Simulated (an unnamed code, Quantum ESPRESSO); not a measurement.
# MoS2 sheet: optical absorption, part 3 of 4

Wanted: the polarisability per area and the absorbance of a MoS2 sheet. The cell is first relaxed with the unnamed code.

Quantum ESPRESSO 7.5; DFT, PBE, plane waves with norm-conserving potentials (PseudoDojo), scalar-relativistic, independent-particle optical response without local fields and without the non-local commutator.

So far. Step 3 (Ground state): There is a gap, 1.84 eV on this mesh (points off the mesh can give less), so no carriers' term is needed.

## Step 4: Ground state with the final occupations

Level of this step: DFT, PBE, plane waves with norm-conserving potentials (PseudoDojo), scalar-relativistic, ground state (Quantum ESPRESSO).

The ground state once more, with the occupations that the first run showed to fit.

File scf.in:

```
&control
  calculation = 'scf'
  prefix = 'x'
  outdir = './tmp'
  pseudo_dir = './'
  verbosity = 'high'
/
&system
  ibrav = 0
  nat = 3
  ntyp = 2
  ecutwfc = 70
  occupations = 'fixed'
/
&electrons
  conv_thr = 1e-09
  electron_maxstep = 100
/
ATOMIC_SPECIES
  Mo 1.0 Mo.upf
  S 1.0 S.upf
CELL_PARAMETERS angstrom
  3.184678895285 0.000000000029 0.000000000000
  -1.592339447668 2.758012826198 0.000000000000
  0.000000000000 0.000000000000 19.130296000000
ATOMIC_POSITIONS crystal
  Mo 1.000000000000 0.000000000000 0.500000000000
  S 0.666666666667 0.333333333333 0.418312269500
  S 0.666666666667 0.333333333333 0.581687730500
K_POINTS automatic
  8 8 1 0 0 0
```

On the command line:

```
mpirun -n 4 pw.x -nk 4 -in scf.in
```

Log:

```text
[banner, memory and clock lines left out]

     using ibrav=0 with symmetry is DISCOURAGED, use correct ibrav instead

     G-vector sticks info

     bravais-lattice index     =            0
     lattice parameter (alat)  =       6.0182  a.u.
     unit-cell volume          =    1133.9143 (a.u.)^3
     number of atoms/cell      =            3
     number of atomic types    =            2
     number of electrons       =        26.00
     number of Kohn-Sham states=           13
     kinetic-energy cutoff     =      70.0000  Ry
     charge density cutoff     =     280.0000  Ry
     scf convergence threshold =      1.0E-09
     mixing beta               =       0.7000
     number of iterations used =            8  plain     mixing
     Exchange-correlation= PBE
                           (   1   4   3   4   0   0   0)

     celldm(1)=   6.018171  celldm(2)=   0.000000  celldm(3)=   0.000000
     celldm(4)=   0.000000  celldm(5)=   0.000000  celldm(6)=   0.000000

     crystal axes: (cart. coord. in units of alat)
               a(1) = (   1.000000   0.000000   0.000000 )
               a(2) = (  -0.500000   0.866025   0.000000 )
               a(3) = (   0.000000   0.000000   6.006978 )

     reciprocal axes: (cart. coord. in units 2 pi/alat)
               b(1) = (  1.000000  0.577350 -0.000000 )
               b(2) = ( -0.000000  1.154701  0.000000 )
               b(3) = (  0.000000 -0.000000  0.166473 )

     ./Mo.upf
     Pseudo is Norm-conserving + core correction, Zval = 14.0
     Generated using ONCVPSP code by D. R. Hamann
     Using radial grid of 1640 points,  6 beta functions with:
                l(1) =   0
                l(2) =   0
                l(3) =   1
                l(4) =   1
                l(5) =   2
                l(6) =   2

     ./S.upf
     Pseudo is Norm-conserving + core correction, Zval =  6.0
     Generated using ONCVPSP code by D. R. Hamann
     Using radial grid of 1146 points,  6 beta functions with:
                l(1) =   0
                l(2) =   0
                l(3) =   1
                l(4) =   1
                l(5) =   2
                l(6) =   2

     atomic species   valence    mass     pseudopotential
     Mo               14.00     1.00000     Mo( 1.00)
     S                 6.00     1.00000     S ( 1.00)

     12 Sym. Ops. (no inversion) found

                                    s                        frac. trans.

     [... symmetry matrices left out ...]
   Cartesian axes

     site n.     atom                  positions (alat units)
         1        Mo     tau(   1) = (   1.0000000   0.0000000   3.0034890  )
         2        S      tau(   2) = (   0.5000000   0.2886751   2.5127926  )
         3        S      tau(   3) = (   0.5000000   0.2886751   3.4941854  )

   Crystallographic axes

     site n.     atom                  positions (cryst. coord.)
         1        Mo     tau(   1) = (  1.0000000 -0.0000000  0.5000000  )
         2        S      tau(   2) = (  0.6666667  0.3333333  0.4183123  )
         3        S      tau(   3) = (  0.6666667  0.3333333  0.5816877  )

     number of k points=    10
                       cart. coord. in units 2pi/alat
        k(    1) = (   0.0000000   0.0000000   0.0000000), wk =   0.0312500
        k(    2) = (  -0.0000000   0.1443376   0.0000000), wk =   0.1875000
        k(    3) = (  -0.0000000   0.2886751   0.0000000), wk =   0.1875000
        k(    4) = (  -0.0000000   0.4330127   0.0000000), wk =   0.1875000
        k(    5) = (   0.0000000  -0.5773503   0.0000000), wk =   0.0937500
        k(    6) = (   0.1250000   0.2165064   0.0000000), wk =   0.1875000
        k(    7) = (   0.1250000   0.3608439   0.0000000), wk =   0.3750000
        k(    8) = (   0.1250000   0.5051815   0.0000000), wk =   0.3750000
        k(    9) = (   0.2500000   0.4330127   0.0000000), wk =   0.1875000
        k(   10) = (   0.2500000   0.5773503   0.0000000), wk =   0.1875000

                       cryst. coord.
        k(    1) = (   0.0000000   0.0000000   0.0000000), wk =   0.0312500
        k(    2) = (  -0.0000000   0.1250000   0.0000000), wk =   0.1875000
        k(    3) = (  -0.0000000   0.2500000   0.0000000), wk =   0.1875000
        k(    4) = (  -0.0000000   0.3750000   0.0000000), wk =   0.1875000
        k(    5) = (   0.0000000  -0.5000000   0.0000000), wk =   0.0937500
        k(    6) = (   0.1250000   0.1250000   0.0000000), wk =   0.1875000
        k(    7) = (   0.1250000   0.2500000   0.0000000), wk =   0.3750000
        k(    8) = (   0.1250000   0.3750000   0.0000000), wk =   0.3750000
        k(    9) = (   0.2500000   0.2500000   0.0000000), wk =   0.1875000
        k(   10) = (   0.2500000   0.3750000   0.0000000), wk =   0.1875000

     Dense  grid:    89419 G-vectors     FFT dimensions: (  36,  36, 200)

     Initial potential from superposition of free atoms

     starting charge      25.9985, renormalised to      26.0000

     negative rho (up, down):  3.924E-05 0.000E+00
     Starting wfcs are   18 randomized atomic wfcs

     Self-consistent Calculation

     iteration #  1     ecut=    70.00 Ry     beta= 0.70
     Davidson diagonalization with overlap

------------------
     ethr =  1.00E-02,  avg # of iterations =  2.1

     total energy              =    -184.60156338 Ry
     estimated scf accuracy    <       0.48380874 Ry

     iteration #  2     ecut=    70.00 Ry     beta= 0.70
     Davidson diagonalization with overlap

------------------
     ethr =  1.86E-03,  avg # of iterations =  7.0

     total energy              =    -184.20653094 Ry
     estimated scf accuracy    <       5.32777863 Ry

     iteration #  3     ecut=    70.00 Ry     beta= 0.70
     Davidson diagonalization with overlap

------------------
     ethr =  1.86E-03,  avg # of iterations =  5.5

     total energy              =    -184.88908122 Ry
     estimated scf accuracy    <       0.00768365 Ry

     iteration #  4     ecut=    70.00 Ry     beta= 0.70
     Davidson diagonalization with overlap

------------------
     ethr =  2.96E-05,  avg # of iterations =  6.1

     total energy              =    -184.89669592 Ry
     estimated scf accuracy    <       0.02314223 Ry

     iteration #  5     ecut=    70.00 Ry     beta= 0.70
     Davidson diagonalization with overlap

------------------
     ethr =  2.96E-05,  avg # of iterations =  4.0

     total energy              =    -184.89897683 Ry
     estimated scf accuracy    <       0.00106518 Ry

     iteration #  6     ecut=    70.00 Ry     beta= 0.70
     Davidson diagonalization with overlap

------------------
     ethr =  4.10E-06,  avg # of iterations =  4.4

     negative rho (up, down):  4.246E-08 0.000E+00

     total energy              =    -184.89943386 Ry
     estimated scf accuracy    <       0.00016906 Ry

     iteration #  7     ecut=    70.00 Ry     beta= 0.70
     Davidson diagonalization with overlap

------------------
     ethr =  6.50E-07,  avg # of iterations =  2.5

     total energy              =    -184.89939844 Ry
     estimated scf accuracy    <       0.00013041 Ry

     iteration #  8     ecut=    70.00 Ry     beta= 0.70
     Davidson diagonalization with overlap

------------------
     ethr =  5.02E-07,  avg # of iterations =  3.0

     total energy              =    -184.89942192 Ry
     estimated scf accuracy    <       0.00000125 Ry

     iteration #  9     ecut=    70.00 Ry     beta= 0.70
     Davidson diagonalization with overlap

------------------
     ethr =  4.80E-09,  avg # of iterations =  6.7

     total energy              =    -184.89942203 Ry
     estimated scf accuracy    <       0.00001244 Ry

     iteration # 10     ecut=    70.00 Ry     beta= 0.70
     Davidson diagonalization with overlap

------------------
     ethr =  4.80E-09,  avg # of iterations =  6.2

     total energy              =    -184.89942483 Ry
     estimated scf accuracy    <       0.00000174 Ry

     iteration # 11     ecut=    70.00 Ry     beta= 0.70
     Davidson diagonalization with overlap

------------------
     ethr =  4.80E-09,  avg # of iterations =  1.0

     total energy              =    -184.89942461 Ry
     estimated scf accuracy    <       0.00000123 Ry

     iteration # 12     ecut=    70.00 Ry     beta= 0.70
     Davidson diagonalization with overlap

------------------
     ethr =  4.72E-09,  avg # of iterations =  2.5

     total energy              =    -184.89942466 Ry
     estimated scf accuracy    <       0.00000023 Ry

     iteration # 13     ecut=    70.00 Ry     beta= 0.70
     Davidson diagonalization with overlap

------------------
     ethr =  8.91E-10,  avg # of iterations =  4.4

     total energy              =    -184.89942471 Ry
     estimated scf accuracy    <          5.4E-09 Ry

     iteration # 14     ecut=    70.00 Ry     beta= 0.70
     Davidson diagonalization with overlap

------------------
     ethr =  2.08E-11,  avg # of iterations =  6.6

     total energy              =    -184.89942472 Ry
     estimated scf accuracy    <       0.00000004 Ry

     iteration # 15     ecut=    70.00 Ry     beta= 0.70
     Davidson diagonalization with overlap

------------------
     ethr =  2.08E-11,  avg # of iterations =  2.3

     total energy              =    -184.89942471 Ry
     estimated scf accuracy    <       0.00000002 Ry

     iteration # 16     ecut=    70.00 Ry     beta= 0.70
     Davidson diagonalization with overlap

------------------
     ethr =  2.08E-11,  avg # of iterations =  4.5

     total energy              =    -184.89942471 Ry
     estimated scf accuracy    <          1.3E-09 Ry

     iteration # 17     ecut=    70.00 Ry     beta= 0.70
     Davidson diagonalization with overlap

------------------
     ethr =  4.82E-12,  avg # of iterations =  2.3

     End of self-consistent calculation

          k = 0.0000 0.0000 0.0000 ( 11089 PWs)   bands (ev):

   -61.6382 -35.7743 -35.5672 -35.5672 -14.8259 -13.5244  -6.3436  -3.3569
    -3.3569  -2.5123  -2.2537  -2.2537  -0.7481

     occupation numbers
     1.0000   1.0000   1.0000   1.0000   1.0000   1.0000   1.0000   1.0000
     1.0000   1.0000   1.0000   1.0000   1.0000

          k =-0.0000 0.1443 0.0000 ( 11142 PWs)   bands (ev):

   -61.6328 -35.7634 -35.6226 -35.5799 -14.6004 -13.4316  -6.0934  -3.8286
    -3.3248  -3.1222  -2.5917  -1.8191  -0.8868

     occupation numbers
     1.0000   1.0000   1.0000   1.0000   1.0000   1.0000   1.0000   1.0000
     1.0000   1.0000   1.0000   1.0000   1.0000

          k =-0.0000 0.2887 0.0000 ( 11202 PWs)   bands (ev):

   -61.6197 -35.7539 -35.7372 -35.6101 -14.0061 -13.1887  -5.7232  -4.5520
    -4.3057  -3.2287  -2.5359  -2.0670  -1.4642

     occupation numbers
     1.0000   1.0000   1.0000   1.0000   1.0000   1.0000   1.0000   1.0000
     1.0000   1.0000   1.0000   1.0000   1.0000

          k =-0.0000 0.4330 0.0000 ( 11202 PWs)   bands (ev):

   -61.6066 -35.8825 -35.7109 -35.6402 -13.3069 -12.9113  -6.1668  -5.1591
    -4.6717  -3.7260  -2.4737  -1.9506  -1.6635

     occupation numbers
     1.0000   1.0000   1.0000   1.0000   1.0000   1.0000   1.0000   1.0000
     1.0000   1.0000   1.0000   1.0000   1.0000

     [... further k points left out ...]

     highest occupied level (ev):    -0.7481

!    total energy              =    -184.89942471 Ry
     estimated scf accuracy    <          7.0E-10 Ry

     The total energy is the sum of the following terms:
     one-electron contribution =   -1044.46063332 Ry
     hartree contribution      =     522.79999899 Ry
     xc contribution           =     -33.33781008 Ry
     ewald contribution        =     370.09901970 Ry

     convergence has been achieved in  17 iterations

     XML data file, charge density, pseudopotentials, collected wavefunctions

```

[end of part 3 of 4]

[Machine, clock, banner and «Message from routine» lines are left out of the logs.]

[Logs are printed without paths, hosts, clocks, repeated set-up lines and the standing remarks that a program may print on its own settings, such as how far it seeks lower states.]

[Hosts, paths, dates, database ids (printed as entryN), source tags and the programs' standing remarks are cut or masked in the printed files.]
